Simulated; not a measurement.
# Ionic dielectric response of AlGaN₂ (P-4m2) normal to the c axis, with formal and with Born charges

A device model of a nitride needs the static dielectric constant, and part of it comes from ions that shift in the field. If formal charges were good enough, the phonons alone would give this part, with no separate calculation of the Born charges. The test case is an ordered AlGaN₂ with four atoms in a tetragonal cell, a computed crystal that need not be the stable polymorph. The starting structure came from the Materials Project.

The field lies normal to the c axis. All frequencies, eigenvectors and Born charges below are computed.

| quantity | symbol | value | unit | origin |
| --- | --- | --- | --- | --- |
| volume of the primitive cell | $\Omega$ | 42.548 | Å³ | computed [1] |
| electronic dielectric constant along this axis | $\varepsilon_\infty$ | 5.081 | – | computed [1] |
| transverse frequency of polar mode 1 | $\omega_1$ | 258.4 | cm⁻¹ | computed [1] |
| transverse frequency of polar mode 2 | $\omega_2$ | 584.4 | cm⁻¹ | computed [1] |
| transverse frequency of polar mode 3 | $\omega_3$ | 679.6 | cm⁻¹ | computed [1] |

[1] Computed: unnamed code, DFT LDA, scalar-relativistic, plane waves, PAW.

Constants: $e$ = 1.6022×10⁻¹⁹ C; $u$ = 1.6605×10⁻²⁷ kg; $e^2/4\pi\varepsilon_0$ = 14.4 eV Å; $c$ = 2.9979×10⁸ m/s.

Atoms of the cell: mass (tabulated), formal charge (formal valence), Born charge along the axis, and the component along the axis of each mode's unit eigenvector of the mass-weighted matrix (computed: unnamed code, DFT LDA, scalar-relativistic, plane waves, PAW):

| atom | mass (u) | formal charge | Born charge | e, mode 1 | e, mode 2 | e, mode 3 |
| --- | --- | --- | --- | --- | --- | --- |
| Al | 26.98 | 3 | 2.517 | −0.683 | 0.208 | 0.523 |
| Ga | 69.72 | 3 | 2.608 | 0.592 | 0.301 | −0.012 |
| N | 14.01 | −3 | −2.680 | 0.052 | −0.930 | 0.141 |
| N | 14.01 | −3 | −2.445 | −0.425 | −0.030 | −0.840 |

## A student's solution (contains a mistake)

> A polar mode carries a charge, which I get by adding up the charge of each atom times its movement in the mode. For mode 1 with Born charges:
>
> $$p_1=2.517(-0.683)+2.608(0.592)-2.680(0.052)-2.445(-0.425)=0.725\ e/\sqrt{\mathrm u}$$
>
> The dielectric constant goes as $p^2/\omega^2$. Mode 1 has the lowest frequency, so I expect it to give the largest part of the ionic response.

## Tutor's comments: an eigenvector is not a displacement

The table lists eigenvectors of the mass-weighted matrix. The displacement of an atom is its component divided by $\sqrt{M}$, and the solution leaves this factor out.

The units show it. Charges times pure numbers give $e$, and nothing in the sum supplies the $1/\sqrt{\mathrm u}$ written at the end.

The centre of mass gives a second check. It stays at rest in an optical mode, so $\sum M_\kappa u_\kappa=0$, which for the eigenvector means $\sum\sqrt{M_\kappa}\,e_\kappa=0$. For mode 1 the terms are roughly $-3.5+4.9+0.2-1.6=0$, as they should be. Had the entries been displacements, the gallium term in $\sum M_\kappa u_\kappa$ would outweigh the other three and the whole crystal would drift.

## From the force on an ion to the dielectric constant

Let $e_{\kappa j}$ be the eigenvector component of atom $\kappa$ in mode $j$; $e$ without indices is the elementary charge. For small shifts the forces are harmonic and the dipole is linear in the shift, $Z_\kappa e\,u_\kappa$. With $u_\kappa=e_{\kappa j}Q_j/\sqrt{M_\kappa}$, the equations of motion in a macroscopic field $E$ separate into

$$\ddot Q_j+\omega_j^2Q_j=p_j\,eE,\qquad p_j=\sum_\kappa \frac{Z_\kappa e_{\kappa j}}{\sqrt{M_\kappa}}.$$

The $\omega_j$ are the transverse frequencies, which belong to zero macroscopic field. A static field gives $Q_j=p_j eE/\omega_j^2$. The polarisation is $\sum_j e\,p_jQ_j/\Omega=\varepsilon_0\Delta\varepsilon\,E$, so

$$\Delta\varepsilon=\frac{e^2}{\varepsilon_0\Omega}\sum_j\frac{p_j^2}{\omega_j^2}.$$

The cell is held clamped and the lattice is static, without thermal or zero-point motion.

The choice of $Z_\kappa$ remains. For point ions that move rigidly it is the static charge. In a real crystal the electron clouds deform and charge flows along bonds as they stretch; the Born charge includes both effects. Either set must sum to zero over the cell, since a rigid translation makes no dipole, and both sets here do.

## The conversion factor

With $p$ in $e/\sqrt{\mathrm u}$, $\Omega$ in Å³ and $\omega$ as a wavenumber in cm⁻¹, the constants combine into

$$K=\frac{e^2}{\varepsilon_0\,\mathrm u\,\text{Å}^3(2\pi c)^2}=\frac{4\pi\times14.4\times1.6022\times10^{-19}}{1.6605\times10^{-27}\times10^{-20}\times(2\pi\times2.9979\times10^{8}\times100)^2}=4.9210\times10^{7}\ \mathrm{cm^{-2}\,\text{Å}^3\,u}/e^2.$$

Here $1.6022\times10^{-19}$ turns eV into J, $10^{-20}$ turns Å² into m², and the factor 100 turns m/s into cm/s.

## Formal charges

$$p_1^{\rm f}=\frac{3(-0.683)}{\sqrt{26.98}}+\frac{3(0.592)}{\sqrt{69.72}}+\frac{-3(0.052)-3(-0.425)}{\sqrt{14.01}}=0.117\ e/\sqrt{\mathrm u}$$

$$p_2^{\rm f}=\frac{3(0.208)}{\sqrt{26.98}}+\frac{3(0.301)}{\sqrt{69.72}}+\frac{-3(-0.930)-3(-0.030)}{\sqrt{14.01}}=0.998\ e/\sqrt{\mathrm u}$$

$$p_3^{\rm f}=\frac{3(0.523)}{\sqrt{26.98}}+\frac{3(-0.012)}{\sqrt{69.72}}+\frac{-3(0.141)-3(-0.840)}{\sqrt{14.01}}=0.858\ e/\sqrt{\mathrm u}$$

The ionic part is then

$$\Delta\varepsilon^{\rm f}=\frac{4.9210\times10^{7}}{42.548}\left(\frac{0.117^2}{258.4^2}+\frac{0.998^2}{584.4^2}+\frac{0.858^2}{679.6^2}\right)$$

$$=\frac{4.9210\times10^{7}}{42.548}\,(0.2050+2.916+1.594)\times10^{-6}=5.45.$$

## Born charges

$$p_1^{\rm b}=\frac{2.517(-0.683)}{\sqrt{26.98}}+\frac{2.608(0.592)}{\sqrt{69.72}}+\frac{-2.680(0.052)-2.445(-0.425)}{\sqrt{14.01}}=0.0943\ e/\sqrt{\mathrm u}$$

$$p_2^{\rm b}=\frac{2.517(0.208)}{\sqrt{26.98}}+\frac{2.608(0.301)}{\sqrt{69.72}}+\frac{-2.680(-0.930)-2.445(-0.030)}{\sqrt{14.01}}=0.880\ e/\sqrt{\mathrm u}$$

$$p_3^{\rm b}=\frac{2.517(0.523)}{\sqrt{26.98}}+\frac{2.608(-0.012)}{\sqrt{69.72}}+\frac{-2.680(0.141)-2.445(-0.840)}{\sqrt{14.01}}=0.697\ e/\sqrt{\mathrm u}$$

$$\Delta\varepsilon^{\rm b}=\frac{4.9210\times10^{7}}{42.548}\left(\frac{0.0943^2}{258.4^2}+\frac{0.880^2}{584.4^2}+\frac{0.697^2}{679.6^2}\right)$$

$$=\frac{4.9210\times10^{7}}{42.548}\,(0.1332+2.267+1.052)\times10^{-6}=3.99.$$

Adding the electronic part gives the static dielectric constant along this axis:

$$\varepsilon_s=\varepsilon_\infty+\Delta\varepsilon^{\rm b}=5.081+3.99=9.07.$$

## Why the lowest mode hardly counts

The student's charge for mode 1 is nearly eight times too large, which would inflate that mode's term about sixtyfold. In truth the term is the smallest of the three. Aluminium and gallium move against each other in this mode, and the cations' dipole, $-0.1461\ e/\sqrt{\mathrm u}$, cancels much of the nitrogens' $+0.2404\ e/\sqrt{\mathrm u}$. A low frequency raises the permittivity only if the mode also carries charge. Mode 2, in which one nitrogen moves against both cations, gives about two thirds of the response.

| step | symbol | value | unit |
| --- | --- | --- | --- |
| factor from p²/Ω to squared wavenumber | $K$ | 4.9210×10⁷ | cm⁻² Å³ u/e² |
| charge of mode 1 with formal charges | $p_1^{\rm f}$ | 0.117 | e/√u |
| charge of mode 2 with formal charges | $p_2^{\rm f}$ | 0.998 | e/√u |
| charge of mode 3 with formal charges | $p_3^{\rm f}$ | 0.858 | e/√u |
| ionic part of the dielectric constant with formal charges | $\Delta\varepsilon^{\rm f}$ | 5.45 | – |
| charge of mode 1 with Born charges | $p_1^{\rm b}$ | 0.0943 | e/√u |
| charge of mode 2 with Born charges | $p_2^{\rm b}$ | 0.880 | e/√u |
| charge of mode 3 with Born charges | $p_3^{\rm b}$ | 0.697 | e/√u |
| ionic part of the dielectric constant with Born charges | $\Delta\varepsilon^{\rm b}$ | 3.99 | – |
| static dielectric constant with Born charges | $\varepsilon_s$ | 9.07 | – |

## What the comparison tests

The reference is the relaxed-ion response of the full linear-response calculation in the local density approximation (LDA), not a measurement.

The runs behind the computed values (settings):

| task | program | k mesh | q mesh or supercell | cutoff | occupations | volume an atom (Å³) | gap on the mesh (eV) |
| --- | --- | --- | --- | --- | --- | --- | --- |
| phonons by linear response | unnamed code | 9×9×8 | 3×3×2 | 420 eV | fixed | 10.637 | 3.06 |

| quantity | estimate | reference | unit | estimate less reference |
| --- | --- | --- | --- | --- |
| ionic part with formal charges, against the relaxed-ion response of the full calculation | 5.45 | 4.00 (a) | – | +1.45 (+36 %) |
| ionic part with Born charges, against the same | 3.99 | 4.00 (a) | – | −0.010 (−0.2 %) |

(a) Full calculation, as in [1].

With Born charges the hand result agrees within rounding. The program sums the same expression, so this confirms the working and says nothing about the real crystal.

With formal charges the ionic part comes out 36 % too high. Frequencies and eigenvectors are the same in both estimates, so the charges alone cause the excess. The cations' Born charges are about 0.84 and 0.87 of the formal value; the square of their mean is about 0.73, which is also the ratio of the two results. A likely reason is covalency: electrons shared in the bonds leave the ions with less than their formal charge, and the charge that flows during the motion does not make up the difference. The Born charges alone cannot separate these two effects.

For this crystal, then, formal charges give the right order of magnitude but not a permittivity fit for design.

The clamped cell is a further limit. This crystal class allows piezoelectricity, so a sample free to strain in a slowly varying field can have a somewhat larger dielectric constant.

## The input that limits the accuracy

If all charges scale together, and likewise all frequencies,

$$\Delta\varepsilon\propto\frac{Z^2}{\Omega\,\omega^2}.$$

In the formal-charge estimate the charge is the limiting input: it is about 17 % too large, and the square turns this into the excess found above.

Once Born charges are used, relative errors in the charges and in the frequencies count equally. If all frequencies were 2 % too high, for example, $\Delta\varepsilon$ would come out about 4 % too low. The run warned about the mesh used for the response to a field, but it puts the uncertainty of the Born charges at under 1 %, which changes $\Delta\varepsilon$ by less than 2 %. Such an error enters the Born charges and the reference alike, so their agreement could not reveal it.

Measured cost of this study's runs, whether or not they are used above (LDA, AlGaN2, 4 atoms, cutoff 420 eV), all on 2 threads of AMD EPYC 9R45 (Zen 5), shared host:

| run | k-mesh | q-mesh | wall time |
| --- | --- | --- | --- |
| cell relaxation | 6×6×6 | – | 3.9 s |
| cell relaxation | 8×8×8 | – | 2.6 s |
| DFPT phonons | 9×9×8 | 3×3×2 | 2.6 min |
